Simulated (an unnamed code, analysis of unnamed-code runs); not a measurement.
# V_F in ScOF (P2_1/c), charge +1

How does the lattice of ScOF (P2_1/c) respond to V_F at charge +1, and which states lie at the filling edge? The model is a cell of 96 host atoms with 1 F taken out.

Calculated with the unnamed code; plane-wave PAW DFT, PBEsol; relaxation and single points of a defect supercell at fixed charge in a uniform background.

**1. Starting point**

The cell holds 95 atoms: 32 Sc, 32 O and 31 F. Its edges and angles: a = 10.308 Å, b = 11.472 Å, c = 10.427 Å, α = 94.5°, β = 100.0°, γ = 63.3°. It derives from ScOF (space group P2_1/c). Nearest the centre at fractional (0.140, 0.664, 0.330): Sc6 at 2.12 Å, Sc7 at 2.19 Å, Sc49 at 2.26 Å, O59 at 2.54 Å, F20 at 2.56 Å, F22 at 2.72 Å, F46 at 2.72 Å, F18 at 2.76 Å. The cell carries charge +1.

Known beforehand: the electronic dielectric constant, principal values (3.32, 3.97, 4.06), and the static one, principal values (9.11, 14.46, 15.47), from a response run on this crystal (DFPT, PBEsol) at that run's own cell.

The cell's shortest repeat is 10.3 Å.

**2. Geometry, PBEsol**

Each atom starts 0.08 Å or so off its site in a random direction. Forces are taken at the zone centre alone. The cell holds 1 electron fewer than the neutral one, with a uniform background that keeps it neutral on the whole.

qp1.relax_smeared/input.yaml

```yaml
crystal:
  lattice:
    - [5.15376289, 0.0, -0.00558087]
    - [5.15376289, 10.24897956, -0.00558087]
    - [-0.8992495, 0.0, 5.13529377]
  atoms:
    - { symbol: Sc, position: [0.45571843, 0.23601029, 0.28803466] }
    - { symbol: Sc, position: [0.95571843, 0.73601029, 0.28803466] }
    - { symbol: Sc, position: [0.32226099, 0.98601029, 0.21196534] }
    - { symbol: Sc, position: [0.82226099, 0.48601029, 0.21196534] }
    - { symbol: Sc, position: [0.04428157, 0.26398971, 0.71196534] }
    - { symbol: Sc, position: [0.54428157, 0.76398971, 0.71196534] }
    - { symbol: Sc, position: [0.17773901, 0.51398971, 0.78803466] }
    - { symbol: Sc, position: [0.67773901, 0.01398971, 0.78803466] }
    - { symbol: O, position: [0.17059756, 0.37310332, 0.01194354] }
    - { symbol: O, position: [0.67059756, 0.87310332, 0.01194354] }
    - { symbol: O, position: [0.3331958, 0.12310332, 0.48805646] }
    - { symbol: O, position: [0.8331958, 0.62310332, 0.48805646] }
    - { symbol: O, position: [0.32940244, 0.12689668, 0.98805646] }
    - { symbol: O, position: [0.82940244, 0.62689668, 0.98805646] }
    - { symbol: O, position: [0.1668042, 0.37689668, 0.51194354] }
    - { symbol: O, position: [0.6668042, 0.87689668, 0.51194354] }
    - { symbol: F, position: [0.27910227, 0.66363109, 0.65905992] }
    - { symbol: F, position: [0.77910227, 0.16363109, 0.65905992] }
    - { symbol: F, position: [0.14363556, 0.91363109, 0.84094008] }
    - { symbol: F, position: [0.64363556, 0.41363109, 0.84094008] }
    - { symbol: F, position: [0.22089773, 0.83636891, 0.34094008] }
    - { symbol: F, position: [0.72089773, 0.33636891, 0.34094008] }
    - { symbol: F, position: [0.35636444, 0.58636891, 0.15905992] }
    - { symbol: F, position: [0.85636444, 0.08636891, 0.15905992] }
  supercell: [2, 1, 2]
  defects: [{ vacancy: 16 }]
total_charge: 1
basis:
  ecutwfc: 420
  xc_grid: 2
hamiltonian:
  xc: pbesol
kpoints:
  mp_grid: { grid: [1, 1, 1] }
scf:
  occupations: { method: fermi_dirac, width: 0.01 }
  max_iter: 80
output:
  forces: true
  charged_corrections:
    epsilon: [[3.33, 0.0, -0.09], [0.0, 4.06, 0.0], [-0.09, 0.0, 3.96]]
    static_epsilon: [[9.23, 0.0, -0.78], [0.0, 15.47, 0.0], [-0.78, 0.0, 14.34]]
relax:
  f_tol: 0.01
  max_steps: 80
  random_displacement: { amplitude: 0.08, seed: 7 }
checkpoint:
  write: "../qp1.relax_smeared.run"
  compress: false
  write_wavefunctions: true
  write_every: 100000
```

The run is started by

```sh
$ dft run input.yaml --threads 4 --pin off --max-ram 7536MiB --backend cpu --events-out ev --progress --plain --runs-dir out
```

Numbers of over 12 decimals in the logs are rounded to 6 here.

What it wrote:

```text
[... repeated set-up lines and file paths are left out, and long positions are rounded to six places ...]
Engine: dft, x86_64-unknown-linux-gnu
Pseudopotentials: kind: paw
Pseudopotential: Sc, paw, valence charge 11, recommended cutoff 420 eV (normal), Sc.paw
Pseudopotential: O, paw, valence charge 6, recommended cutoff 420 eV (normal), O.paw
Pseudopotential: F, paw, valence charge 7, recommended cutoff 420 eV (normal), F.paw
Functional definition: PBEsol
  exchange = pbesol_x
  correlation = pbesol_c
Crystal: 95 atoms, lattice volume = 1084.796 Å³
Basis set: ecut = 420 eV, 21205 PW (Γ), exchange–correlation on 144×160×144 points (8 copies of the dense FFT grid, shifted against one another)
Bands: 475, of which v1, the nominal top of the filled ones, is band 380 counted from 1 (379 counted from 0)
Symmetry: 1 space group operations
k-points: 1
Non-local potential: Sc, projectors of the file, l = 0: 3, l = 1: 2, l = 2: 3, l = 3: 1
Non-local potential: O, projectors of the file, l = 0: 2, l = 1: 2, l = 2: 1
Non-local potential: F, projectors of the file, l = 0: 2, l = 1: 2, l = 2: 1
PAW form: soft (Blöchl's): semilocal exchange-correlation on the pseudo side does not see the compensation charge
PAW frozen core: Sc, regenerated for the run's functional, and the local potential with it (the file was generated under x = pbe(κ = 0.804, μ = 0.219515), c = pbe(β = 0.066725))
PAW frozen core: O, regenerated for the run's functional, and the local potential with it (the file was generated under x = pbe(κ = 0.804, μ = 0.219515), c = pbe(β = 0.066725))
PAW frozen core: F, regenerated for the run's functional, and the local potential with it (the file was generated under x = pbe(κ = 0.804, μ = 0.219515), c = pbe(β = 0.066725))
PAW one-centre angular grid: Sc, 590 points (default); XC on 64 Gauss nodes
PAW one-centre angular grid: O, 110 points (default); XC on 64 Gauss nodes
PAW one-centre angular grid: F, 110 points (default); XC on 64 Gauss nodes
Initial density: superposition of atomic densities (neutral atoms scaled as one to the charged cell's electrons: chi_scale 0, normalization atom), corrected by the library's trained network
Initial wavefunctions: pseudopotential atomic-orbital guess
Functional: x = pbesol(κ = 0.804, μ = 0.123457), c = pbesol(β = 0.046)
SCF iter   1: F=—  HF=-110523.258169 eV  |F-HF|=—  |Δ(HF+E_count)|=         —  Δρ=1.42e-2  dr2=2.07e0  ethr=1.77e-3  ⟨swp⟩=5.0  Hψ=1693  notcnv=0  defer=46
preconditioner: auto → Resta (q_TF=auto, 2.571 Å⁻¹)  ε∞=3.9  [insulator: Δε(μ)=2.362 eV  Ē_g=17.457 eV  σ=0.010 eV  W_gap=1.00  n_scr=322 (ndim 8)  ℏωp=29.7 eV  f_vac=0.065  D(μ)=0.00/eV (n_scr^D=0)  ε∞_Penn≈3.9]
SCF iter   2: F=—  HF=-110522.823628 eV  |F-HF|=—  |Δ(HF+E_count)|=   4.35e-1  Δρ=4.75e-3  dr2=2.81e-1  ethr=2.72e-4  ⟨swp⟩=2.0  Hψ=773  notcnv=0  defer=90
SCF iter   3: F=—  HF=-110522.781939 eV  |F-HF|=—  |Δ(HF+E_count)|=   4.17e-2  Δρ=1.81e-3  dr2=8.18e-2  ethr=3.70e-5  ⟨swp⟩=2.0  Hψ=591  notcnv=0  defer=90
SCF iter   4: F=—  HF=-110522.777501 eV  |F-HF|=—  |Δ(HF+E_count)|=   4.44e-3  Δρ=1.20e-3  dr2=2.06e-2  ethr=1.08e-5  ⟨swp⟩=3.0  Hψ=774  notcnv=0  defer=90
SCF iter   5: F=—  HF=-110522.777461 eV  |F-HF|=—  |Δ(HF+E_count)|=   4.04e-5  Δρ=3.96e-4  dr2=2.46e-3  ethr=2.71e-6  ⟨swp⟩=3.0  Hψ=739  notcnv=0  defer=90
SCF iter   6: F=—  HF=-110522.780726 eV  |F-HF|=—  |Δ(HF+E_count)|=   3.26e-3  Δρ=1.62e-4  dr2=3.30e-4  ethr=3.23e-7  ⟨swp⟩=3.0  Hψ=829  notcnv=0  defer=90
SCF iter   7: F=—  HF=-110522.781009 eV  |F-HF|=—  |Δ(HF+E_count)|=   2.84e-4  Δρ=9.57e-5  dr2=8.98e-5  ethr=4.35e-8  ⟨swp⟩=2.0  Hψ=734  notcnv=0  defer=90
SCF iter   8: F=—  HF=-110522.781041 eV  |F-HF|=—  |Δ(HF+E_count)|=   3.17e-5  Δρ=2.96e-5  dr2=9.54e-6  ethr=1.18e-8  ⟨swp⟩=2.0  Hψ=734  notcnv=0  defer=90
SCF iter   9: F=-110522.781051 eV  HF=-110522.781050 eV  |F-HF|=4.73e-7  |Δ(HF+E_count)|=   9.21e-6  Δρ=9.20e-6  dr2=8.99e-7  ethr=3.29e-10  ⟨swp⟩=4.0  Hψ=1416  notcnv=0
SCF 1 converged in 9 iterations: F = -110522.781051 eV  dr2 = 8.99e-7
  greatest PAW one-centre occupation: 0.998 electrons in one spin orbital (limit 2), on the Sc atom at site 25 (counted from 0), in its partial waves of l = 0
relax step   1: F+E_penalty+E_count = -110522.78105084 eV  Δ(F+E_penalty+E_count) = +0.000e0 eV  max|allowed force component| = 3.610e0 eV/Å  Δτ_max = 0.0000 Å  (9 SCF iters, dr2 threshold 2.50e-6 eV, accepted)
[... the SCF cycles and remarks between the steps are left out from here to the last step ...]
relax step   2: F+E_penalty+E_count = -110526.59819966 eV  Δ(F+E_penalty+E_count) = -3.817e0 eV  max|allowed force component| = 9.440e-1 eV/Å  Δτ_max = 0.1997 Å  (7 SCF iters, dr2 threshold 1.00e-4 eV, accepted)
relax step   3: F+E_penalty+E_count = -110527.62253860 eV  Δ(F+E_penalty+E_count) = -1.024e0 eV  max|allowed force component| = 1.373e-1 eV/Å  Δτ_max = 0.1629 Å  (7 SCF iters, dr2 threshold 5.57e-5 eV, accepted)
relax step   4: F+E_penalty+E_count = -110527.63900021 eV  Δ(F+E_penalty+E_count) = -1.646e-2 eV  max|allowed force component| = 6.820e-2 eV/Å  Δτ_max = 0.0446 Å  (7 SCF iters, dr2 threshold 1.18e-6 eV, accepted)
relax step   5: F+E_penalty+E_count = -110527.64256144 eV  Δ(F+E_penalty+E_count) = -3.561e-3 eV  max|allowed force component| = 8.010e-3 eV/Å  Δτ_max = 0.0131 Å  (6 SCF iters, dr2 threshold 2.91e-7 eV, accepted)
iter 1 solved again at ethr=3.93e-11 eV; its pass at ethr=3.10e-3 eV (dr2=2.98e-7 eV) is discarded
SCF iter   1: F=—  HF=-110527.642195 eV  |F-HF|=—  |Δ(HF+E_count)|=         —  Δρ=6.73e-6  dr2=3.01e-7  ethr=3.93e-11  ⟨swp⟩=2.0  Hψ=1360  notcnv=0  defer=89
SCF iter   2: F=—  HF=-110527.642562 eV  |F-HF|=—  |Δ(HF+E_count)|=   3.66e-4  Δρ=2.96e-6  dr2=8.87e-8  ethr=1.32e-11  ⟨swp⟩=3.0  Hψ=1646  notcnv=0
SCF iter   3: F=-110527.642562 eV  HF=-110527.642562 eV  |F-HF|=2.51e-8  |Δ(HF+E_count)|=   3.17e-8  Δρ=1.62e-6  dr2=3.44e-8  ethr=1.17e-11  ⟨swp⟩=2.0  Hψ=1373  notcnv=0
SCF 6 converged in 3 iterations: F = -110527.642562 eV  dr2 = 3.44e-8
relax step   6: F+E_penalty+E_count = -110527.64256156 eV  Δ(F+E_penalty+E_count) = -1.168e-7 eV  max|allowed force component| = 8.005e-3 eV/Å  Δτ_max = 0.0000 Å  (3 SCF iters, accepted)
NSCF: frozen V_eff on 1 k-points
the band table was solved once a step of the walk had ended and its energy, with any forces and stress, was formed, with the checks that follow a solve (1770 applications of the Hamiltonian). They found nothing against the state; [...]
SCF converged after 3 iterations
Free energy (F): -110527.642562 eV
Harris-Foulkes:  -110527.642562 eV  (|F-HF|=2.51e-8)
Internal energy: -110527.642562 eV  (E = F + TS)
E sigma→0 (E₀):  -110527.642562 eV
Fermi energy:    9.622674 eV
--- Per-component energies (eV) ---
  E_band       = -5682.152769
  E_kinetic    = 20451.340266
  E_local      = -52538.908555  (includes V_loc(G=0)·N_el)
  E_nonlocal   = 6363.808466
  E_hartree    = 18604.214341
  E_xc         = -8148.926699
  E_vxc        = -10347.388720  (∫ρ·V_xc dr)
  E_paw        = -40659.275405  (= ΣΔE_a)
  E_vpaw       = -6819.572830  (= ΣTr[D̂ρ^β])
  E_aug_tail   = 0.143081  (compensation charges beyond the density's cutoff)
  E_ewald      = -54606.611793
  E_core_change = 6.573736  (= ΣΔE_core)
  E_smearing   = -0.000000  (= −TS)
  E_closure    = -0.000000  (closes the sum)
  E_deformation_potential = 17.735487  (in the stress; not in F)
  Σ components = -110527.642562   (vs F -110527.642562, Δ=0.00e0)
--- Forces (eV/Å), atoms counted from 1 ---
  atom   1  Sc    -0.00125875    -0.00265419    -0.00189746
  atom   2  Sc    -0.00005049    -0.00014372     0.00156550
  [... 3 atoms left out ...]
  atom   6  Sc     0.00212294     0.00352493    -0.00124694
  atom   7  Sc    -0.00013181    -0.00088685     0.00048556
  [... 6 atoms left out ...]
  atom  14  O     -0.00157886    -0.00202787     0.00263794
  [... 3 atoms left out ...]
  atom  18  F     -0.00181213     0.00071299    -0.00068910
  atom  19  F     -0.00151520     0.00008870     0.00054201
  atom  20  F     -0.00800456    -0.00067404    -0.00007803
  [... 1 atom left out ...]
  atom  22  F      0.00142470    -0.00191625    -0.00378837
  [... 23 atoms left out ...]
  atom  46  F      0.00007658     0.00060698    -0.00198428
  [... 2 atoms left out ...]
  atom  49  Sc     0.00253234     0.00319736     0.00030423
  [... 9 atoms left out ...]
  atom  59  O      0.00124330     0.00060101     0.00076126
  [... 36 atoms left out ...]
  max |Σ_I F_I| component: 4.00e-5 eV/Å
--- Charged-cell corrections in eV (Makov–Payne, q = +1.000 e, ε = [[9.230, 0.000, -0.780], [0.000, 15.470, 0.000], [-0.780, 0.000, 14.340]]) ---
  F (periodic)     = -110527.642562  (uncorrected; the corrections below are reported, never added to it)
  E_corr1          = +0.157774  (monopole, q²α_M/2ε̄L, of the cell on which ε is isotropic)
  F Makov-Payne    = -110527.484788  (F + E_corr1; no measured alignment; for a localised charge, not one spread in a band: unchecked)
  no potential alignment in this run, which stands beside a crystal: run the host's input off dft write-host-input, and read the two finished runs by dft place-levels (neither reads a slab, a wire or a sheet, whose cell leaves a vacuum)
--- Band table (eV) ---
  k-point 0: bands = ["-39.6839", "-39.6102", "-39.6011", "-39.5611", [... 467 left out ...] "13.9024", "13.9158", "13.9350", "14.0166"]
--- Relaxed structure (6 steps of the walk, 6 accepted, 0 SCFs on fresh bases) ---
  F+E_penalty+E_count = -110527.64256156 eV   max|allowed force component| = 8.005e-3 eV/Å
  atoms:
    - { symbol: Sc, position: [0.227934, 0.235839, 0.145335] }
    - { symbol: Sc, position: [0.481814, 0.734778, 0.142616] }
    [... 3 atoms left out ...]
    - { symbol: Sc, position: [0.282823, 0.771660, 0.358805] }
    - { symbol: Sc, position: [0.089856, 0.502574, 0.402170] }
    [... 6 atoms left out ...]
    - { symbol: O, position: [0.414129, 0.629204, 0.492942] }
    [... 3 atoms left out ...]
    - { symbol: F, position: [0.078726, 0.898293, 0.424903] }
    - { symbol: F, position: [0.316329, 0.425959, 0.410855] }
    - { symbol: F, position: [0.117664, 0.824223, 0.186406] }
    [... 1 atom left out ...]
    - { symbol: F, position: [0.177395, 0.588426, 0.085655] }
    [... 23 atoms left out ...]
    - { symbol: F, position: [0.174335, 0.599474, 0.561321] }
    [... 2 atoms left out ...]
    - { symbol: Sc, position: [0.972426, 0.742023, 0.132043] }
    [... 9 atoms left out ...]
    - { symbol: O, position: [0.943457, 0.624237, 0.250747] }
    [... 36 atoms left out ...]
```

Elapsed: 33 s, on 4 threads of Intel Xeon 6975P-C (Granite Rapids), shared host; peak memory 1.9 GiB.

Relaxation path:

| step | energy less that of the first step (eV) | largest force component (eV/Å) |
| --- | --- | --- |
| 1 | 0.0000 | 3.6096 |
| 2 | -3.8171 | 0.9440 |
| 3 | -4.8415 | 0.1373 |
| 4 | -4.8579 | 0.0682 |
| 5 | -4.8615 | 0.0080 |
| 6 | -4.8615 | 0.0080 |

The atoms that moved most (Å, from the sites as typed, ahead of the random displacement, the mean shift of all atoms taken out):

| atom | dx | dy | dz | length |
| --- | --- | --- | --- | --- |
| O59 | 0.264 | 0.016 | 0.069 | 0.274 |
| F46 | 0.054 | 0.138 | -0.187 | 0.239 |
| F20 | -0.023 | -0.120 | 0.164 | 0.205 |
| F19 | 0.018 | 0.131 | -0.098 | 0.164 |
| Sc6 | 0.138 | 0.083 | 0.029 | 0.164 |
| F18 | -0.022 | -0.153 | 0.046 | 0.161 |
| Sc7 | -0.070 | -0.113 | 0.084 | 0.157 |
| Sc49 | -0.010 | 0.066 | -0.122 | 0.139 |

The largest force component ends at 0.0080 eV/Å, within the tolerance of 0.01 eV/Å. The energy fell by 4.86 eV, counted from the randomly displaced start.

The atoms nearest to the centre after the run:

| atom | distance (Å) |
| --- | --- |
| O59 | 2.270 |
| Sc6 | 2.289 |
| Sc7 | 2.335 |
| F20 | 2.369 |
| Sc49 | 2.384 |
| F46 | 2.500 |
| F19 | 2.614 |
| F18 | 2.629 |
| F22 | 2.658 |

(Continued in part 2 of 2.)

[Logs are printed without paths, hosts, clocks, repeated set-up lines and the standing remarks that a program may print on its own settings, such as how far it seeks lower states.]

[Hosts, paths, dates, database ids (printed as entryN), source tags and the programs' standing remarks are cut or masked in the printed files.]

[A defect's name tells the site on which it was built; relaxed atoms can leave that site.]

[For some hosts the program warned that the k-mesh of the response run may be too coarse for force constants and the static dielectric constant; such warnings are not shown here.]
